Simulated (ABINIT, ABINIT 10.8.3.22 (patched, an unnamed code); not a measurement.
## Converging GW for BeTe (F-43m) in ABINIT

Aim: raise bands and screening cutoff together for BeTe (F-43m) and follow gap and time.

Program: ABINIT 10.8.3.22 (patched build). Level of theory: LDA and many-body steps on it, plane waves. Results are calculated unless marked as measured.

The database entry behind the starting cell differs from later determinations by our own check (an axis about 1.5 % short against later determinations), so it need not match the best structure at ambient conditions.

### Step 1. Set-up

It takes space group F-43m (No. 216, cubic). The conventional cell has a = 5.540 Å, b = 5.540 Å, c = 5.540 Å, α = 90.00°, β = 90.00°, γ = 90.00°. Nearest to Be lie 4 Te at 2.40 Å. Nearest to Te lie 4 Be at 2.40 Å. Farther neighbours and most contacts between anions are not listed.

As a file:

```cif
data_structure
_symmetry_space_group_name_H-M 'F-43m'
_symmetry_Int_Tables_number 216
_cell_length_a 5.5400
_cell_length_b 5.5400
_cell_length_c 5.5400
_cell_angle_alpha 90.000
_cell_angle_beta 90.000
_cell_angle_gamma 90.000
_cell_volume 170.03
loop_
_atom_site_label
_atom_site_type_symbol
_atom_site_symmetry_multiplicity
_atom_site_Wyckoff_symbol
_atom_site_fract_x
_atom_site_fract_y
_atom_site_fract_z
_atom_site_occupancy
Be1 Be 4 a 0.00000 0.00000 0.00000 1
Te1 Te 4 d 0.25000 0.25000 0.75000 1
```

The cell and positions come from the Crystallography Open Database and are kept as given unless a step says otherwise. Spin-orbit coupling is left out unless a step names it.

### Step 2. Empty states on the mesh, 4×4×4 mesh, 85 bands

This step: ABINIT 10.8.3.22 (patched build); DFT, LDA, plane waves, norm-conserving pseudopotentials.

The sums over transitions need many empty states on a uniform mesh; this step solves for them.

Contents of run.abi:

```
acell 3*1.0 Angstrom
rprim 
  0.000000000000 2.770000000000 2.770000000000
  2.770000000000 0.000000000000 2.770000000000
  2.770000000000 2.770000000000 -0.000000000000
ntypat 2
znucl 4 52
natom 2
typat 1 2
xred 
  0.000000000000 0.000000000000 0.000000000000
  0.250000000000 0.250000000000 0.250000000000
pp_dirpath "pseudos"
pseudos "Be.upf, Te.upf"
ecut 38
ngkpt 4 4 4
nshiftk 1
shiftk 0 0 0
kptopt 1
chksymbreak 0
iscf -2
irdden 1
istwfk *1
nband 85
nbdbuf 6
tolwfr 1e-09
nstep 60
prtvol 0
indata_prefix "in"
outdata_prefix "out"
tmpdata_prefix "tmp"
```

Command:

```sh
$ abinit run.abi > log
```

Numbers of over 12 decimals in the logs are rounded to 6 here.

What it wrote:

```text
.Version 10.8.3.22 of ABINIT. v10.8.2 released Aug 2026.

 Symmetries : space group F-4 3 m (#216); Bravais cF (face-center cubic)
[... echo of the input left out ...]
== DATASET  1 ==================================================================
-   mpi_nproc: 1, omp_nthreads: -1 (-1 if OMP is not activated)

--- !DatasetInfo
iteration_state: {dtset: 1, }
dimensions: {natom: 2, nkpt: 8, mband: 85, nsppol: 1, nspinor: 1, nspden: 1, mpw: 3250, }
cutoff_energies: {ecut:  38.0, pawecutdg:  -1.0, }
[...]
2.26744    2.58686    2.58686    2.58686    2.67384    2.67384    2.68820    2.68820
   2.68820    2.71728    2.82200    2.82200    2.82200    2.97222    3.00948    3.00948
   3.00948    3.05354    3.05354    3.06437    3.17384
 prteigrs : prtvol=0 or 1, do not print more k-points.

== END DATASET(S) ==============================================================
================================================================================

 -outvars: echo values of variables after computation  --------
            nband          85
             nkpt           8
          spgroup         216
 [... the other variables as echoed above ...]

 Calculation completed.
```

Run time: 50 s. Hardware: 1 MPI rank of Arm Neoverse V2, shared host; peak memory 0.09 GiB.

This step gave:

| Property | Result |
| --- | --- |
| gap | 1.775 eV |
| k of the valence top | 0, 0, 0 |
| k of the conduction bottom | 0.5, 0.5, 0 |
| least direct gap | 3.600 eV |
| k points computed | 8 |
| lowest point of the top converged band, above the valence top | 70.0731 eV |

On this mesh the gap is 1.775 eV.

The density comes from a self-consistent run that is not shown.

### Step 3. Screening, 4×4×4 mesh, 18 bands, screening to 62.6 eV

The RPA dielectric matrix is built and inverted for each q.

This step: RPA screening on LDA, plane waves, norm-conserving pseudopotentials.

run.abi: that of step 2 with these lines changed.

```diff
@@ -20,10 +20,11 @@
 chksymbreak 0
-iscf -2
-irdden 1
 istwfk *1
-nband 85
-nbdbuf 6
-tolwfr 1e-09
-nstep 60
-prtvol 0
+occopt 1
+irdwfk 1
+optdriver 3
+nband 18
+ecuteps 2.3
+inclvkb 2
+awtr 1
+symchi 1
 indata_prefix "in"
```

Command:

```sh
$ abinit run.abi > log
```

What it wrote:

```text
.Version 10.8.3.22 of ABINIT. v10.8.2 released Aug 2026.

 Symmetries : space group F-4 3 m (#216); Bravais cF (face-center cubic)
[... echo of the input left out ...]
== DATASET  1 ==================================================================
-   mpi_nproc: 1, omp_nthreads: -1 (-1 if OMP is not activated)

--- !DatasetInfo
iteration_state: {dtset: 1, }
dimensions: {natom: 2, nkpt: 8, mband: 18, nsppol: 1, nspinor: 1, nspden: 1, mpw: 3250, }
cutoff_energies: {ecut:  38.0, pawecutdg:  -1.0, }
electrons: {nelect:   2.00000000E+01, charge:   0.00000000E+00, occopt:   1.00000000E+00, tsmear:   1.00000000E-02, }

 SCREENING: Calculation of the susceptibility and dielectric matrices

 Based on a program developped by R.W. Godby, V. Olevano, G. Onida, and L. Reining.
 Incorporated in ABINIT by V. Olevano, G.-M. Rignanese, and M. Torrent.
.Using double precision arithmetic ; gwpc =  8

[... cell and pseudopotentials left out ...]
--------------------------------------------------------------------------------

 ==== K-mesh for the wavefunctions ====
 Number of points in the irreducible wedge :     8
[... list of points left out ...]
 Together with 24 symmetry operations and time-reversal symmetry
 yields    64 points in the full Brillouin Zone.

 ==== Q-mesh for the screening function ====
 Number of points in the irreducible wedge :     8
[... list of points left out ...]
 Together with 24 symmetry operations and time-reversal symmetry
 yields    64 points in the full Brillouin Zone.

 setmesh: FFT mesh size selected  =    25x   25x   25
          total number of points  =        15625

 vcoul_init : cutoff-mode = AUXILIARY_FUNCTION
 q-points for optical limit:   1
     1)      0.000010    0.000020    0.000030

- screening: taking advantage of time-reversal symmetry
- Maximum band index for partially occupied states nbvw = 10
- Remaining bands to be divided among processors   nbcw = 8
- Number of bands treated by each node ~8

 Number of electrons calculated from density =   20.0000; Expected =   20.0000
 average of density, n =  0.069721
 r_s =    1.5072
 omega_plasma =   25.4705 [eV]

 calculating chi0 at frequencies [eV] :
  1    0.000000E+00    0.000000E+00
  2    0.000000E+00    2.547051E+01

--------------------------------------------------------------------------------
  q-point number  1        q = ( 0.000000, 0.000000, 0.000000) [r.l.u.]
--------------------------------------------------------------------------------
[... chi0 elements left out ...]
 For q-point:  0.000010 0.000020 0.000030
  dielectric constant =   9.1875
  dielectric constant without local fields =  10.4683

  Average fulfillment of the sum rule on Im[epsilon] for q-point    1 :     13.68  [%]
[... wings left out ...]
  q-point number  2        q = ( 0.250000, 0.000000, 0.000000) [r.l.u.]
--------------------------------------------------------------------------------
[... chi0 elements left out ...]
  Average fulfillment of the sum rule on Im[epsilon] for q-point    2 :     37.50  [%]

 [... 6 further q-points ...]
```

Wall time 4.2 s (1 MPI rank); peak memory 0.18 GiB.

Numbers from this step:

- ε∞ with local fields, on this mesh, along the program's q direction: 9.188
- the same without local fields: 10.47
- plasma frequency: 25.47 eV
- plane waves in the screening matrix: 59

Local fields lower ε∞ by 12 %. On a Γ-centred mesh this coarse the value itself is usually too large, while a short band sum pulls it down.

### Step 4. 18 bands, 62.6 eV

The self-energy is evaluated for the states that the input lists, and the levels follow from it, in one-shot runs by the linearised quasiparticle equation.

This step: G0W0 on LDA, plane waves, norm-conserving pseudopotentials.

run.abi: that of step 3 with these lines changed.

```diff
@@ -23,8 +23,17 @@
 irdwfk 1
-optdriver 3
+optdriver 4
 nband 18
+gwcalctyp 0
+ecutsigx 38
+symsigma 1
+nkptgw 2
+kptgw 
+  0.0000000000 0.0000000000 0.0000000000
+  0.5000000000 0.5000000000 0.0000000000
+bdgw 
+  8 13
+  9 12
 ecuteps 2.3
-inclvkb 2
-awtr 1
-symchi 1
+irdscr 1
+ppmodel 1
 indata_prefix "in"
```

Command:

```sh
$ abinit run.abi > log
```

What it wrote:

```text
.Version 10.8.3.22 of ABINIT. v10.8.2 released Aug 2026.

 Symmetries : space group F-4 3 m (#216); Bravais cF (face-center cubic)
[... echo of the input left out ...]
== DATASET  1 ==================================================================
-   mpi_nproc: 1, omp_nthreads: -1 (-1 if OMP is not activated)

--- !DatasetInfo
iteration_state: {dtset: 1, }
dimensions: {natom: 2, nkpt: 8, mband: 18, nsppol: 1, nspinor: 1, nspden: 1, mpw: 3250, }
cutoff_energies: {ecut:  38.0, pawecutdg:  -1.0, }
electrons: {nelect:   2.00000000E+01, charge:   0.00000000E+00, occopt:   1.00000000E+00, tsmear:   1.00000000E-02, }

 SIGMA: Calculation of the GW corrections

 Based on a program developped by R.W. Godby, V. Olevano, G. Onida, and L. Reining.
 Incorporated in ABINIT by V. Olevano, G.-M. Rignanese, and M. Torrent.
.Using double precision arithmetic ; gwpc =  8

[... cell and pseudopotentials left out ...]
--------------------------------------------------------------------------------

 ==== K-mesh for the wavefunctions ====
 Number of points in the irreducible wedge :     8
[... list of points left out ...]
 Together with 24 symmetry operations and time-reversal symmetry
 yields    64 points in the full Brillouin Zone.

 ==== Q-mesh for screening function ====
 Number of points in the irreducible wedge :     8
[... list of points left out ...]
 Together with 24 symmetry operations and time-reversal symmetry
 yields    64 points in the full Brillouin Zone.

 vcoul_init : cutoff-mode = AUXILIARY_FUNCTION
 q-points for optical limit:   1
     1)      0.000010    0.000020    0.000030
 setmesh: FFT mesh size selected  =    45x   45x   45
          total number of points  =        91125

 Number of electrons calculated from density =   20.0000; Expected =   20.0000
 average of density, n =  0.069721
 r_s =    1.5072
 omega_plasma =   25.4705 [eV]

 === KS Band Gaps ===
  >>>> For spin  1
   Minimum direct gap =   3.6005 [eV], located at k-point      :   0.0000  0.0000  0.0000
   Fundamental gap    =   1.7748 [eV], Top of valence bands at :   0.0000  0.0000  0.0000
                                       Bottom of conduction at :   0.5000  0.5000  0.0000
 SIGMA fundamental parameters:
 PLASMON POLE MODEL  1
 number of plane-waves for SigmaX                 3143
 number of plane-waves for SigmaC and W             59
 number of plane-waves for wavefunctions          3143
 number of bands                                    18
 number of independent spin polarizations            1
 number of spinorial components                      1
 number of k-points in IBZ                           8
 number of q-points in IBZ                           8
 number of symmetry operations                      24
 number of k-points in BZ                           64
 number of q-points in BZ                           64
 number of frequencies for dSigma/dE                 9
 frequency step for dSigma/dE [eV]                0.25
 number of omega for Sigma on real axis              0
 max omega for Sigma on real axis  [eV]           0.00
 zcut for avoiding poles [eV]                     0.10

 EPSILON^-1 parameters (SCR file):
 dimension of the eps^-1 matrix on file             59
 dimension of the eps^-1 matrix used                59
 number of plane-waves for wavefunctions          3143
 number of bands                                    18
 number of q-points in IBZ                           8
 number of frequencies                               2
 number of real frequencies                          1
 number of imag frequencies                          1

 matrix elements of self-energy operator (all in [eV])

 Perturbative Calculation

--- !SelfEnergy_ee
iteration_state: {dtset: 1, }
kpoint     : [   0.000,    0.000,    0.000, ]
spin       : 1
KS_gap     :    3.600
QP_gap     :    5.396
Delta_QP_KS:    1.795
data: !SigmaeeData |
     Band     E0 <VxcDFT>   SigX SigC(E0)      Z dSigC/dE  Sig(E)    E-E0       E
        8   4.477 -12.924 -15.485   2.479   0.818  -0.223 -12.991  -0.067   4.410
        9   4.477 -12.924 -15.485   2.479   0.818  -0.223 -12.991  -0.067   4.410
       10   4.477 -12.924 -15.485   2.479   0.818  -0.223 -12.991  -0.067   4.410
       11   8.077 -10.658  -5.759  -2.773   0.813  -0.230  -8.930   1.728   9.806
       12   8.077 -10.658  -5.759  -2.773   0.813  -0.230  -8.930   1.728   9.806
       13   8.077 -10.658  -5.759  -2.773   0.813  -0.230  -8.930   1.728   9.806

--- !SelfEnergy_ee
iteration_state: {dtset: 1, }
kpoint     : [   0.500,    0.500,    0.000, ]
spin       : 1
KS_gap     :    4.592
QP_gap     :    6.112
Delta_QP_KS:    1.520
data: !SigmaeeData |
     Band     E0 <VxcDFT>   SigX SigC(E0)      Z dSigC/dE  Sig(E)    E-E0       E
        9   1.660 -11.681 -14.969   2.971   0.792  -0.262 -11.933  -0.251   1.409
       10   1.660 -11.681 -14.969   2.971   0.792  -0.262 -11.933  -0.251   1.409
       11   6.252  -9.265  -4.980  -2.748   0.825  -0.212  -7.996   1.269   7.521
       12   7.107  -9.984  -5.491  -2.740   0.820  -0.220  -8.548   1.436   8.543

== END DATASET(S) ==============================================================
================================================================================

 -outvars: echo values of variables after computation  --------
           etotal      0.0000000000E+00
            nband          18
             nkpt           8
          spgroup         216
 [... the other variables as echoed above ...]

 Calculation completed.
```

Run time: 3.2 s. Hardware: 1 MPI rank; peak memory 0.22 GiB.

This step gave:

| Property | Result |
| --- | --- |
| G0W0 gap on the points computed | 3.111 eV |
| starting gap on the mesh | 1.775 eV |
| k of the valence top | 0, 0, 0 |
| k of the conduction bottom | 0.5, 0.5, 0 |
| Z at the valence top | 0.818 |
| Z at the conduction bottom | 0.825 |
| least direct G0W0 gap on the computed points | 5.396 eV |

The gap on the mesh goes from 1.77 eV to 3.11 eV, a correction of +1.34 eV.

### Step 5. Screening, 4×4×4 mesh, 38 bands, screening to 114.3 eV

This step: RPA screening on LDA, plane waves, norm-conserving pseudopotentials.

run.abi: that of step 4 with these lines changed.

```diff
@@ -23,17 +23,8 @@
 irdwfk 1
-optdriver 4
-nband 18
-gwcalctyp 0
-ecutsigx 38
-symsigma 1
-nkptgw 2
-kptgw 
-  0.0000000000 0.0000000000 0.0000000000
-  0.5000000000 0.5000000000 0.0000000000
-bdgw 
-  8 13
-  9 12
-ecuteps 2.3
-irdscr 1
-ppmodel 1
+optdriver 3
+nband 38
+ecuteps 4.2
+inclvkb 2
+awtr 1
+symchi 1
 indata_prefix "in"
```

Command:

```sh
$ abinit run.abi > log
```

What it wrote:

```text
.Version 10.8.3.22 of ABINIT. v10.8.2 released Aug 2026.

 Symmetries : space group F-4 3 m (#216); Bravais cF (face-center cubic)
[... echo of the input left out ...]
== DATASET  1 ==================================================================
-   mpi_nproc: 1, omp_nthreads: -1 (-1 if OMP is not activated)

--- !DatasetInfo
iteration_state: {dtset: 1, }
dimensions: {natom: 2, nkpt: 8, mband: 38, nsppol: 1, nspinor: 1, nspden: 1, mpw: 3250, }
cutoff_energies: {ecut:  38.0, pawecutdg:  -1.0, }
electrons: {nelect:   2.00000000E+01, charge:   0.00000000E+00, occopt:   1.00000000E+00, tsmear:   1.00000000E-02, }

 SCREENING: Calculation of the susceptibility and dielectric matrices

 Based on a program developped by R.W. Godby, V. Olevano, G. Onida, and L. Reining.
 Incorporated in ABINIT by V. Olevano, G.-M. Rignanese, and M. Torrent.
.Using double precision arithmetic ; gwpc =  8

[... cell and pseudopotentials left out ...]
--------------------------------------------------------------------------------

 ==== K-mesh for the wavefunctions ====
 Number of points in the irreducible wedge :     8
[... list of points left out ...]
 Together with 24 symmetry operations and time-reversal symmetry
 yields    64 points in the full Brillouin Zone.

 ==== Q-mesh for the screening function ====
 Number of points in the irreducible wedge :     8
[... list of points left out ...]
 Together with 24 symmetry operations and time-reversal symmetry
 yields    64 points in the full Brillouin Zone.

 setmesh: FFT mesh size selected  =    27x   27x   27
          total number of points  =        19683

 vcoul_init : cutoff-mode = AUXILIARY_FUNCTION
 q-points for optical limit:   1
     1)      0.000010    0.000020    0.000030

- screening: taking advantage of time-reversal symmetry
- Maximum band index for partially occupied states nbvw = 10
- Remaining bands to be divided among processors   nbcw = 28
- Number of bands treated by each node ~28

 Number of electrons calculated from density =   20.0000; Expected =   20.0000
 average of density, n =  0.069721
 r_s =    1.5072
 omega_plasma =   25.4705 [eV]

 calculating chi0 at frequencies [eV] :
  1    0.000000E+00    0.000000E+00
  2    0.000000E+00    2.547051E+01

--------------------------------------------------------------------------------
  q-point number  1        q = ( 0.000000, 0.000000, 0.000000) [r.l.u.]
--------------------------------------------------------------------------------
[... chi0 elements left out ...]
 For q-point:  0.000010 0.000020 0.000030
  dielectric constant =   9.2587
  dielectric constant without local fields =  10.5380

  Average fulfillment of the sum rule on Im[epsilon] for q-point    1 :     43.36  [%]
[... wings left out ...]
  q-point number  2        q = ( 0.250000, 0.000000, 0.000000) [r.l.u.]
--------------------------------------------------------------------------------
[... chi0 elements left out ...]
  Average fulfillment of the sum rule on Im[epsilon] for q-point    2 :     60.95  [%]

 [... 6 further q-points ...]
```

Run time: 14 s. Hardware: 1 MPI rank; peak memory 0.19 GiB.

This step gave:

```
ε∞ with local fields, on this mesh, along the program's q direction : 9.259
the same without local fields                                       : 10.54
plasma frequency                                                    : 25.47 eV
plane waves in the screening matrix                                 : 113
```

[end of part 1 of 2]

[Paths, hosts, dates, memory and timing lines, banners, echoed tables and standing remarks are left out of the program output.]

[Logs are printed without paths, hosts, clocks, repeated set-up lines and the standing remarks that a program may print on its own settings, such as how far it seeks lower states.]

[Runs of the session that timed out or met a known fault of the program may be left out.]

[Hosts, paths, dates, database ids (printed as entryN), source tags and the programs' standing remarks are cut or masked in the printed files.]

[G0W0 gaps are taken among the corrected bands and points alone; a level outside them can change the order at an edge.]

[Where the unnamed code stands beside ABINIT at settings called matched, ABINIT's density can come from a denser mesh and the files from another edition; pairs whose starting gaps differed by over 0.03 eV were left out, so agreement reads better than it is.]
